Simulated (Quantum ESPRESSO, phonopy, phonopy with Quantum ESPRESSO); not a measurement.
# NaI (Fm-3m): a volume series of phonon spectra, part 9 of 9

Wanted: mode Grüneisen parameters of NaI and a free-energy fit over volumes.

Measurements to reproduce:
- volume expansion coefficient 135 1e-6/K near room temperature (given in “Descriptors for thermal expansion in solids”, 2017, arXiv:1701.03966)

Quantum ESPRESSO 7.5; DFT PBE+D3(BJ), scalar-relativistic, plane waves, GBRV ultrasoft pseudopotentials.

So far. Step 30 (Self-consistent run, V/V0 1.085): The run ends at a pressure of -1.27 GPa. Step 33 (Born charges and dielectric tensor): The Born charges sum to zero within 0.0078 e; the rest is removed before use. Acoustic frequencies in this log differ from zero by the error of the sum rule, which ph.x does not impose.

### 35. Phonons, V/V0 1.085 (continued)

Phonopy, LO-TO term from ph.x's tensors. Phonon branches along the path, in cm⁻¹:

| point | branch 1 | branch 2 | branch 3 | branch 4 | branch 5 | branch 6 |
| --- | --- | --- | --- | --- | --- | --- |
| Γ | 0 | 0 | 0 | 102 | 102 | 163 |
| halfway | 30 | 30 | 61 | 111 | 111 | 139 |
| X | 38 | 38 | 60 | 107 | 107 | 113 |
| halfway | 39 | 45 | 58 | 106 | 111 | 114 |
| U | 42 | 54 | 57 | 102 | 117 | 122 |
| jump to K | 42 | 54 | 57 | 102 | 117 | 122 |
| halfway | 34 | 42 | 59 | 95 | 116 | 155 |
| Γ | 0 | 0 | 0 | 102 | 102 | 163 |
| halfway | 34 | 34 | 52 | 102 | 102 | 163 |
| L | 46 | 46 | 73 | 102 | 102 | 164 |
| halfway | 46 | 49 | 66 | 102 | 110 | 144 |
| W | 50 | 50 | 56 | 110 | 115 | 115 |
| halfway | 42 | 48 | 57 | 108 | 111 | 115 |
| X | 38 | 38 | 60 | 107 | 107 | 113 |

The phonon branches as a text plot (rows in cm⁻¹):

```
    160 |**                      ********************
    153 |  **                   *                    *
    147 |    *                **                      *
    140 |     **            **
    133 |                  *                           *
    126 |       **                                      *
    119 |         *      *******                         *
    113 |    *************      ***                   ***********
    106 |****      ********        ******         **** ***   ****
     99 |                  ***   *****   **************
     92 |                     ***
     85 |
     78 |
     72 |                                       ******
     65 |       *****      *****               *      **
     58 |     **     ******     *            **         **** ****
     51 |    *          ****     **         *        *********
     44 |              *  *******              **********   ****
     38 |  **     ********    ** ****      * **               ***
     31 |     ****              *        ** *
     24 |    *                   ****      *
     17 | ***                      ***  ***
     10 | *                          *  *
      3 |*                            **
         Γ           X  U|K            Γ         L        W     X
```

No mode is imaginary beyond numerical noise along the path. The highest zone-centre mode (no LO–TO term) moved by -20.1 % for a volume change of +8.5 %.

The time given is that of the 2 pw.x runs on displaced cells behind this step, not all of which are shown.

### 36. How the modes move with volume

This step: DFT PBE+D3(BJ), scalar-relativistic, plane waves, GBRV ultrasoft pseudopotentials (phonopy 4.10.0).

Numbers from this step:

```yaml
share_of_modes_with_a_negative_grueneisen_parameter: 0.045
```

Mean Grüneisen, by row:

| T (K) | heat-capacity-weighted mean | root mean square |
| --- | --- | --- |
| 50 | 1.368 | 1.589 |
| 100 | 1.527 | 1.716 |
| 200 | 1.571 | 1.748 |
| 300 | 1.58 | 1.754 |
| 500 | 1.584 | 1.757 |
| 800 | 1.585 | 1.758 |

Mean mode Grueneisen parameter against wavenumber:

| wavenumber (cm⁻¹) | mean mode Grueneisen parameter |
| --- | --- |
| 3.0 | - |
| 9.0 | -0.301 |
| 15.0 | 0.919 |
| 21.0 | 0.457 |
| 27.0 | 0.727 |
| 33.0 | 0.665 |
| 39.0 | 0.418 |
| 45.0 | 0.872 |
| 51.0 | 1.19 |
| 57.0 | 1.39 |
| 63.0 | 1.18 |
| 69.0 | 1.33 |
| 75.0 | 1.46 |
| 81.0 | 1.44 |
| 87.0 | - |
| 93.0 | - |
| 99.0 | - |
| 105.0 | - |
| 111.0 | - |
| 117.0 | 2.44 |
| 123.0 | 2.36 |
| 129.0 | 2.34 |
| 135.0 | 2.3 |
| 141.0 | 2.24 |
| 147.0 | 1.96 |
| 153.0 | 1.71 |
| 159.0 | 1.55 |
| 165.0 | 1.4 |
| 171.0 | 1.28 |
| 177.0 | 1.21 |

Volume series, by row:

| V/V0 | V (Å³/atom) | pressure (GPa) | E - E0 (meV/atom) | gap (eV) | zero-point energy (meV/atom) | lowest on the path (cm⁻¹) | highest at Gamma without the LO-TO term (cm⁻¹) |
| --- | --- | --- | --- | --- | --- | --- | --- |
| 0.98 | 31.59 | 0.399 | 0.872 | 3.839 | 18.75 | 0 | 134.7 |
| 1 | 32.23 | -0.002 | 0 | 3.78 | 18.09 | 0 | 128.2 |
| 1.02 | 32.88 | -0.359 | 0.659 | 3.724 | 17.46 | 0 | 121.9 |
| 1.04 | 33.52 | -0.678 | 2.667 | 3.67 | 16.86 | 0 | 115.9 |
| 1.06 | 34.17 | -0.963 | 5.918 | 3.62 | 16.21 | 0 | 110 |
| 1.085 | 34.97 | -1.275 | 11.49 | 3.56 | 15.47 | 0 | 102.4 |

The optical frequency at Gamma without the LO-TO term, mode 4 by V/V0:

| V/V0 | optical frequency at Gamma without the LO-TO term, mode 4 (cm⁻¹) |
| --- | --- |
| 0.9800 | 135 |
| 1.0000 | 128 |
| 1.0200 | 122 |
| 1.0400 | 116 |
| 1.0600 | 110 |
| 1.0850 | 102 |

Grüneisen at points, by row:

| point | branch | frequency (cm⁻¹) | mode Grüneisen parameter |
| --- | --- | --- | --- |
| Γ | 4 | 128.1 | 2.49 |
| Γ | 6 | 179.5 | 1.22 |
| X | 1 | 38 | -0.26 |
| X | 3 | 59.2 | -0.21 |
| X | 4 | 134 | 2.47 |
| X | 6 | 140.8 | 2.46 |
| U | 1 | 46.4 | 1.22 |
| U | 2 | 54.2 | -0.19 |
| U | 3 | 63.1 | 1.08 |
| U | 4 | 127.9 | 2.45 |
| U | 5 | 142.9 | 2.31 |
| U | 6 | 144.1 | 1.97 |
| K | 1 | 46.4 | 1.22 |
| K | 2 | 54.2 | -0.19 |
| K | 3 | 63.1 | 1.08 |
| K | 4 | 127.9 | 2.45 |
| K | 5 | 142.9 | 2.31 |
| K | 6 | 144.1 | 1.97 |
| L | 1 | 56.1 | 2.21 |
| L | 3 | 82.7 | 1.5 |
| L | 4 | 123.8 | 2.18 |
| L | 6 | 179.9 | 1.16 |
| W | 1 | 49.8 | -0.2 |
| W | 3 | 65.9 | 1.86 |
| W | 4 | 131.4 | 2.05 |
| W | 5 | 141.4 | 2.31 |

### 37. Free-energy fit

This step gave:

| Property | Result |
| --- | --- |
| volume expansion coefficient at 300 K | 143.3 1e-6/K |
| isothermal bulk modulus at 300 K | 14.65 GPa |
| C_P at 300 K | 26.32 J/mol-atom/K |
| Grüneisen parameter at 300 K | 1.731 |

Energy (each curve on its own zero) against volume; values in meV/atom:

| volume (Å³/atom) | static | F at 0 K | F at 300 K | F at 600 K |
| --- | --- | --- | --- | --- |
| 31.59 | 0.87 | 2.48 | 7.44 | 13.8 |
| 32.23 | 0 | 0.94 | 3.98 | 7.83 |
| 32.88 | 0.66 | 0.98 | 2.19 | 3.68 |
| 33.52 | 2.67 | 2.39 | 1.74 | 0.86 |
| 34.17 | 5.92 | 4.99 | 2 | -1.78 |
| 34.97 | 11.5 | 9.82 | 4.25 | -2.76 |

Phonopy-qha, vinet fit of F(V) at each temperature; no electronic free energy. Qha vinet, by row:

| T (K) | fitted volume (Å³/atom) | alpha_V (1e-6/K) | B_T (GPa) | C_P (J/mol-atom/K) | Grueneisen |
| --- | --- | --- | --- | --- | --- |
| 75 | 32.64 | 79.34 | 17.86 | 18.79 | 1.495 |
| 100 | 32.71 | 94.74 | 17.55 | 21.34 | 1.563 |
| 125 | 32.79 | 104.6 | 17.23 | 22.81 | 1.599 |
| 150 | 32.88 | 111.8 | 16.9 | 23.74 | 1.624 |
| 175 | 32.98 | 117.6 | 16.55 | 24.39 | 1.644 |
| 200 | 33.08 | 122.8 | 16.2 | 24.88 | 1.661 |
| 225 | 33.18 | 127.8 | 15.83 | 25.29 | 1.678 |
| 250 | 33.29 | 132.8 | 15.45 | 25.65 | 1.695 |
| 275 | 33.4 | 137.9 | 15.05 | 25.99 | 1.713 |
| 300 | 33.52 | 143.3 | 14.65 | 26.32 | 1.731 |
| 325 | 33.64 | 149 | 14.23 | 26.65 | 1.75 |
| 350 | 33.77 | 155.3 | 13.79 | 26.99 | 1.77 |
| 375 | 33.9 | 162.1 | 13.35 | 27.35 | 1.792 |
| 400 | 34.04 | 169.7 | 12.88 | 27.74 | 1.816 |
| 425 | 34.19 | 178.2 | 12.4 | 28.18 | 1.841 |
| 450 | 34.35 | 187.8 | 11.9 | 28.66 | 1.868 |
| 475 | 34.52 | 198.8 | 11.38 | 29.21 | 1.898 |

Table of volume expansion coefficient, phonopy-qha, Vinet by temperature:

| temperature (K) | volume expansion coefficient, phonopy-qha, Vinet (1e-6/K) |
| --- | --- |
| 75 | 79.3 |
| 100 | 94.7 |
| 125 | 105 |
| 150 | 112 |
| 175 | 118 |
| 200 | 123 |
| 225 | 128 |
| 250 | 133 |
| 275 | 138 |
| 300 | 143 |
| 325 | 149 |
| 350 | 155 |
| 375 | 162 |
| 400 | 170 |
| 425 | 178 |
| 450 | 188 |
| 475 | 199 |

The fit gives a volume expansion of 143 × 10⁻⁶/K at 300 K.

### 38. Outcome

```
volume expansion coefficient at 300 K  : 143.3 1e-6/K
isothermal bulk modulus at 300 K       : 14.65 GPa
C_P at 300 K                           : 26.32 J/mol-atom/K
Grüneisen parameter at 300 K           : 1.731
mean mode Grüneisen parameter at 300 K : 1.58
```

In words: Near room temperature NaI expands by 143 × 10⁻⁶/K in volume by PBE+D3(BJ), with C_P = 26.3 J/(mol K) per mole of atoms and B_T = 14.7 GPa. The table stops at 475 K because beyond it the fitted volume comes within 1 % of the largest computed cell, where the fit loses its support. C_P at room temperature is 106 % of the classical 3R an atom. A measured volume expansion coefficient near room temperature is 135 1e-6/K (arXiv:1701.03966); the calculated 143 1e-6/K differs by +6 %. The heat-capacity-weighted Grüneisen parameter goes from 1.37 at 50 K to 1.58 at 800 K; 4 % of the modes stiffen on expansion. Weighting γ by the density of states and each mode's heat capacity at 300 K, modes below 60 cm⁻¹ give about 23 % of the sum of γC that drives the expansion, those up to 120 cm⁻¹ 15 % and the rest 63 %. Among the labelled points γ is largest for branch 4 at Γ (128 cm⁻¹, 2.5) and most negative for branch 1 at X (38 cm⁻¹, -0.26).

Wall times in the study that this comes from, which may hold more runs than are used here (PBE+D3(BJ), NaI, cutoff 45 Ry), on shared hosts:

| program | run | atoms | k-mesh | supercell | hardware | runs | wall time |
| --- | --- | --- | --- | --- | --- | --- | --- |
| Quantum ESPRESSO's pw.x | SCF | 2 | 6×6×6 | – | 8 MPI ranks of Arm Neoverse V1 | 7 | 2.7 to 3.5 s each |
| Quantum ESPRESSO's pw.x | cell relaxation | 2 | 6×6×6 | – | 8 MPI ranks of Arm Neoverse V1 | 1 | 16 s |
| Quantum ESPRESSO's d3hess.x | Hessian of the dispersion term | 2 | 6×6×6 | – | 1 thread of Arm Neoverse V1 | 5 | 1.5 to 1.6 s each |
| Quantum ESPRESSO's ph.x | phonons by linear response | 2 | 6×6×6 | – | 8 MPI ranks of Arm Neoverse V1 | 6 | 46 to 51 s each |
| Quantum ESPRESSO's pw.x | SCF | 16 in the unit cell | 3×3×3 | 2×2×2 | 4 MPI ranks of Arm Neoverse V1 | 7 | 2.3 to 2.6 min each |

Each time is that of one step. Some steps read the files of earlier runs, which need not all be listed here.

[Logs are printed without paths, hosts, clocks, repeated set-up lines and the standing remarks that a program may print on its own settings, such as how far it seeks lower states.]

[Hosts, paths, dates, database ids (printed as entryN), source tags and the programs' standing remarks are cut or masked in the printed files.]

[A step with changed settings may run another functional than the one named; its input shows which.]

[Pressures of single members of a volume series are the stress at the run's cutoff; with an incomplete basis they can lie off −dE/dV of the same runs, and they are not shown converged.]
